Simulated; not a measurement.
# The gap of GaCuSe2 (I-42d): a ladder of methods and an error budget, part 2 of 2

Wanted: the gap of GaCuSe2 (I-42d) by functionals, hybrids and G0W0, carried to the basis limit, with what remains uncertain.

Density functionals, hybrids, G0W0, plane waves, PAW. Known limits of the many-body steps: not at the basis limit; mesh may overstate the screening; screening runs away on this mesh; d shell near the gap, gap tends to lie low; no spin-orbit coupling; coarse k mesh.

So far. Step 11 (G0W0, 4×4×4 mesh, 443 empty bands, screening to 108 eV …): Against the run with 4×4×4 mesh, 156 empty bands, screening to 54 eV, PAW set soft_1 files, the gap moves by −0.29 eV.

In doubt: one-shot GW on d or f shells is unsure (steps 10, 11, 12, 13, 14, 15, 16), so the values of those runs are not to be relied on; masses and optical values from hybrid runs of this build are listed as unsure (step 13), which bears on the screening that GW takes from such a start.

## Step 12: G0W0, 4×4×4 mesh, 954 empty bands, screening to 180 eV, PAW set soft_1 files

input.yaml

```yaml
crystal:
  lattice:
    - [-2.80955, 2.80955, 5.513]
    - [2.80955, -2.80955, 5.513]
    - [2.80955, 2.80955, -5.513]
  atoms:
    - { symbol: Ga, position: [0.5, 0.5, 0.0] }
    - { symbol: Ga, position: [0.25, 0.75, 0.5] }
    - { symbol: Cu, position: [0.0, 0.0, 0.0] }
    - { symbol: Cu, position: [0.75, 0.25, 0.5] }
    - { symbol: Se, position: [0.375, 0.37562, 0.50062] }
    - { symbol: Se, position: [0.62438, 0.125, 0.99938] }
    - { symbol: Se, position: [0.875, 0.87438, 0.49938] }
    - { symbol: Se, position: [0.12562, 0.625, 0.00062] }
kpoints:
  mp_grid: { grid: [4, 4, 4] }
hamiltonian:
  xc: pbe
  pseudopotentials: { kind: paw, paw: { folder: soft_1 } }
scf:
  occupations: { method: fixed }
gw:
  n_empty_bands: 954
  ecut_chi: 180.0
  qp_bands: [v2, c2]
  qp_kpoints: band_edges
  screening: { model: contour_deformation }
```

Launch:

```bash
dft run input.yaml --threads 3 --pin off --max-ram 92160MiB --backend cuda --events-out ev --progress --plain --runs-dir out --devices 1 --max-vram 13GiB
```

The job ended after 1.9 min (1 × NVIDIA H100 80GB HBM3 (shared by 6 runs) with 3 threads of AMD EPYC 7R13 (Zen 3), shared host; peak memory 4.6 GiB; 3.1 min of CPU time).

Numbers from this step:

```
bands summed                                 : 1018
RPA ε∞ on this mesh (eigenvalues)            : 45.69, 45.69, 136.1
plane waves in the screening matrix          : 977
q-points in the mesh                         : 64
G0W0 gap on the mesh                         : 0.6625 eV
k of the valence top                         : 0, 0, 0
k of the conduction bottom                   : 0, 0, 0
starting gap on the mesh                     : 0.2316 eV
Z at the valence top                         : 0.6652
Z at the conduction bottom                   : 0.7269
least direct G0W0 gap on the computed points : 0.6625 eV
```

Against the run with 4×4×4 mesh, 443 empty bands, screening to 108 eV, PAW set soft_1 files, the gap moves by −0.11 eV.

Limits: finite bands, cutoff and mesh; mesh may overstate the screening; d shell near the gap, gap tends to lie low; no spin-orbit coupling; coarse k mesh. v1 is the top filled band, c1 the lowest empty one. Levels before and after the correction, in eV, zero at the valence-band top of each column:

```
           conduction bottom  valence top
Kohn-Sham               0.23         0.00
     G0W0               0.66         0.00
```

```
           level  occupation  energy (eV)
Kohn-Sham   Γ v2           2       -0.128
Kohn-Sham   Γ v1           2        0.000
Kohn-Sham   Γ c1           0        0.232
Kohn-Sham   Γ c2           0        1.905
     G0W0   Γ v2           2       -0.132
     G0W0   Γ v1           2        0.000
     G0W0   Γ c1           0        0.663
     G0W0   Γ c2           0        2.180
```

How the two edges are built up, in eV (the quasiparticle level is the starting level plus Σx plus Σc less Vxc):

```
       run               edge  start      Σx     Σc     Vxc     Z    QP
 220 bands        valence top   8.54  -31.69   4.60  -26.75  0.67  8.21
 220 bands  conduction bottom   8.77  -11.19  -3.20  -14.89  0.73  9.27
 507 bands        valence top   8.54  -31.69   4.64  -26.75  0.67  8.24
 507 bands  conduction bottom   8.77  -11.19  -3.46  -14.89  0.73  9.01
1018 bands        valence top   8.54  -31.69   4.58  -26.75  0.67  8.18
1018 bands  conduction bottom   8.77  -11.19  -3.63  -14.89  0.73  8.84
```

## Step 13: G0W0@HSE06, 4×4×4 mesh, 443 empty bands, screening to 108 eV, PAW set soft_1 files

One-shot GW remembers its start. Another functional's orbitals and levels show by how much. Bands and cutoff differ from the step before, so it is read against an earlier run that matches them.

This step: G0W0 on HSE06, plane waves, PAW; PAW set soft_1.

Changes to input.yaml since step 12:

```diff
@@ -17,3 +17,3 @@
 hamiltonian:
-  xc: pbe
+  xc: hse06
   pseudopotentials: { kind: paw, paw: { folder: soft_1 } }
@@ -22,4 +22,4 @@
 gw:
-  n_empty_bands: 954
-  ecut_chi: 180.0
+  n_empty_bands: 443
+  ecut_chi: 108
   qp_bands: [v2, c2]
```

Run time: 2.8 min. Hardware: 1 × NVIDIA H100 80GB HBM3 (shared by 6 runs) with 3 threads; peak memory 2.9 GiB; 3.7 min of CPU time.

Numbers from this step:

```yaml
bands_summed: 507
rpa_eps_infinity_on_this_mesh_eigenvalues: 6.953, 6.953, 7.112
plane_waves_in_the_screening_matrix: 445
g0w0_gap_on_the_mesh: 1.434 eV
k_of_the_valence_top: 0, 0, 0
k_of_the_conduction_bottom: 0, 0, 0
starting_gap_on_the_mesh: 1.430 eV
least_direct_g0w0_gap_on_the_computed_points: 1.434 eV
```

Against the run with 4×4×4 mesh, 443 empty bands, screening to 108 eV, PAW set soft_1 files on PBE, the gap moves by +0.66 eV, while the start moved by +1.20 eV.

## Step 14: G0W0@PBE, 4×4×4 mesh, 443 empty bands, screening to 108 eV, plasmon pole, PAW set soft_1 files

A plasmon pole stands in for the full frequency dependence of the screening; this run shows what that costs in accuracy.

This step: G0W0 on PBE, plane waves, PAW; PAW set soft_1.

Changes to input.yaml since step 13:

```diff
@@ -17,3 +17,3 @@
 hamiltonian:
-  xc: hse06
+  xc: pbe
   pseudopotentials: { kind: paw, paw: { folder: soft_1 } }
@@ -26,2 +26,2 @@
   qp_kpoints: band_edges
-  screening: { model: contour_deformation }
+  screening: { model: godby_needs }
```

Elapsed: 67 s, on 1 × NVIDIA H100 80GB HBM3 (shared by 6 runs) with 3 threads; peak memory 3 GiB; 2.1 min of CPU time.

This step gave:

```yaml
bands_summed: 507
plasmon_pole_fit_frequency: 31.84 eV
rpa_eps_infinity_on_this_mesh_eigenvalues: 45.69, 45.69, 136.1
plane_waves_in_the_screening_matrix: 445
g0w0_gap_on_the_mesh: 0.7907 eV
k_of_the_valence_top: 0, 0, 0
k_of_the_conduction_bottom: 0, 0, 0
starting_gap_on_the_mesh: 0.2316 eV
least_direct_g0w0_gap_on_the_computed_points: 0.7907 eV
```

Against the run with 4×4×4 mesh, 443 empty bands, screening to 108 eV, PAW set soft_1 files, the gap moves by +0.019 eV.

## Step 15: G0W0@PBE, 4×4×4 mesh, 443 empty bands, screening to 108 eV, hard PAW files

Other atomic data (hard PAW) test the pseudisation: the cutoff goes from 420 to 1020 eV and the valence electrons from 128 to 144, which opens shells that were frozen.

This step: G0W0 on PBE, plane waves, PAW.

Changes to input.yaml since step 14:

```diff
@@ -18,3 +18,3 @@
   xc: pbe
-  pseudopotentials: { kind: paw, paw: { folder: soft_1 } }
+  pseudopotentials: { kind: paw, source: dft }
 scf:
@@ -26,2 +26,2 @@
   qp_kpoints: band_edges
-  screening: { model: godby_needs }
+  screening: { model: contour_deformation }
```

The job ended after 9.3 min (1 × NVIDIA H100 80GB HBM3 (shared by 6 runs) with 3 threads; peak memory 3.6 GiB).

This step gave:

```
bands summed                                 : 515
RPA ε∞ on this mesh (eigenvalues)            : 44.80, 44.80, 131.4
plane waves in the screening matrix          : 445
G0W0 gap on the mesh                         : 0.7797 eV
k of the valence top                         : 0, 0, 0
k of the conduction bottom                   : 0, 0, 0
starting gap on the mesh                     : 0.2346 eV
least direct G0W0 gap on the computed points : 0.7797 eV
```

Against the run with 4×4×4 mesh, 443 empty bands, screening to 108 eV, PAW set soft_1 files, the gap moves by +0.008 eV.

## Step 16: G0W0@PBEsol, 4×4×4 mesh, 443 empty bands, screening to 108 eV, PAW set soft_1 files

This step: G0W0 on PBEsol, plane waves, PAW; PAW set soft_1.

Changes to input.yaml since step 15:

```diff
@@ -17,4 +17,4 @@
 hamiltonian:
-  xc: pbe
-  pseudopotentials: { kind: paw, source: dft }
+  xc: pbesol
+  pseudopotentials: { kind: paw, paw: { folder: soft_1 }, xc_functional: pbe }
 scf:
```

Elapsed: 59 s, on 1 × NVIDIA H100 80GB HBM3 (shared by 6 runs) with 3 threads; peak memory 2.2 GiB.

Numbers from this step:

```yaml
bands_summed: 507
rpa_eps_infinity_on_this_mesh_eigenvalues: 82.83, 82.83, 419.5
plane_waves_in_the_screening_matrix: 445
g0w0_gap_on_the_mesh: 0.7762 eV
k_of_the_valence_top: 0, 0, 0
k_of_the_conduction_bottom: 0, 0, 0
starting_gap_on_the_mesh: 0.1574 eV
least_direct_g0w0_gap_on_the_computed_points: 0.7762 eV
```

Against the run with 4×4×4 mesh, 443 empty bands, screening to 108 eV, PAW set soft_1 files on HSE06, the gap moves by −0.66 eV, while the start moved by −1.27 eV.

## Step 17: The ladder

Times are wall times on 1 × NVIDIA H100 80GB HBM3 (shared by 6 runs) with 3 threads of AMD EPYC 7R13 (Zen 3), shared host, good to a factor of about two. G0W0 rows are gaps on the mesh, lowered by the amount that the mesh misses the start's edges, a rough step that assumes the same correction there.

```
                                   level  gap (eV)  least direct gap (eV)     time
                                     PBE      0.23                   0.23     13 s
                                     LDA      0.08                   0.08     13 s
                                  PBEsol      0.16                   0.16     12 s
                                 PBE+SOC      0.20                   0.20     13 s
                                  r2SCAN      0.63                   0.63     15 s
                                   HSE06      1.43                   1.43     50 s
                                    PBE0      2.05                   2.05     80 s
              G0W0@PBE (156 empty bands)      1.07                      -     36 s
              G0W0@PBE (443 empty bands)      0.77                      -     51 s
              G0W0@PBE (954 empty bands)      0.66                      -  1.9 min
            G0W0@HSE06 (443 empty bands)      1.43                      -  2.8 min
G0W0@PBE (443 empty bands, plasmon pole)      0.79                      -     67 s
    G0W0@PBE (443 empty bands, hard PAW)      0.78                      -  9.3 min
           G0W0@PBEsol (443 empty bands)      0.78                      -     59 s
```

## Step 18: Adding up the best estimate

```
                                                                   term      eV  running total (eV)
                                             G0W0 on the mesh, top rung   0.663               0.663
to the limit, by a line in one over the bands through the two top rungs  −0.109               0.554
                                            spin-orbit change, from PBE  −0.032               0.522
```

Changes that are not added in, each against a run with equal bands and cutoff:

```
                                 change      eV
                            start HSE06   +0.66
plasmon pole in place of full frequency   +0.02
                         hard PAW files   +0.01
                           start PBEsol  +0.004
```

## Step 19: Outcome

| Property | Result |
| --- | --- |
| PBE gap | 0.23 eV, direct |
| HSE06 | 1.43 eV |
| PBE0 | 2.05 eV |
| G0W0, top rung on the mesh | 0.66 eV |
| best estimate, G0W0@PBE with spin-orbit change | 0.52 eV |
| GW settings of the top rung | 4×4×4 mesh, 954 empty bands, screening to 180 eV, PAW set soft_1 files |
| known limits | one-shot GW, static lattice; one k mesh, untested; mesh may overstate the screening; d shell near the gap, gap tends to lie low; coarse k mesh |

**Reading.** The best estimate for G0W0@PBE is 0.52 eV, direct on the mesh, against 0.20 eV at the start (both with spin-orbit coupling). The pair of rungs below gives a limit −0.01 eV away. Of the changes left open the largest, +0.66 eV, comes from starting at HSE06. Among the functionals r2SCAN comes nearest: +0.08 eV from the estimate without its spin-orbit term (0.55 eV). That ranking leans on the start chosen for G0W0. The RPA ε∞ on the GW mesh averages 75.8 against 11.2 from perturbation theory, which takes a denser mesh of its own: the GW mesh overstates the screening, which tends to leave the correction low. All runs took 25 min, 70 % of it in G0W0. Against experiment, by the best estimate: the gap of 0.52 eV lies −1.18 eV from the measured 1.7 eV (transport, 2018); the gap of 0.52 eV lies −1.20 eV from the measured 1.72 eV (transport, 2018). The calculation has static nuclei and no excitons; a measured gap holds zero-point and thermal motion, which mostly lowers it. Since the estimate itself misses experiment by 1.19 eV, nearness to it is no verdict on a functional. The 4×4×4 mesh is coarse for this cell (its supercell is 27 Å along the shortest edge). The RPA ε∞ on it, from the PBE start, is 45.69 and 136.08; such meshes misread the long-range screening, most where the gap is narrow. The RPA ε∞ on this mesh reaches over 25; with a narrow direct gap a coarse mesh can overstate it, and the correction is then too small. A d shell, filled or nearly so, lies near the gap. One-shot GW converges very slowly in bands there, not always from below, and on a semilocal start the gap tends to come out low; starts rich in exact exchange can overshoot instead.

[Paths, hosts, dates, memory and timing lines, banners, echoed tables and standing remarks are left out of the program output.]

[Logs are printed without paths, hosts, clocks, repeated set-up lines and the standing remarks that a program may print on its own settings, such as how far it seeks lower states.]

[Runs of the session that timed out or met a known fault of the program may be left out.]

[Cells called generated may have been cut or substituted from an entry of the Crystallography Open Database or the Materials Project.]

[Hosts, paths, dates, database ids (printed as entryN), source tags and the programs' standing remarks are cut or masked in the printed files.]
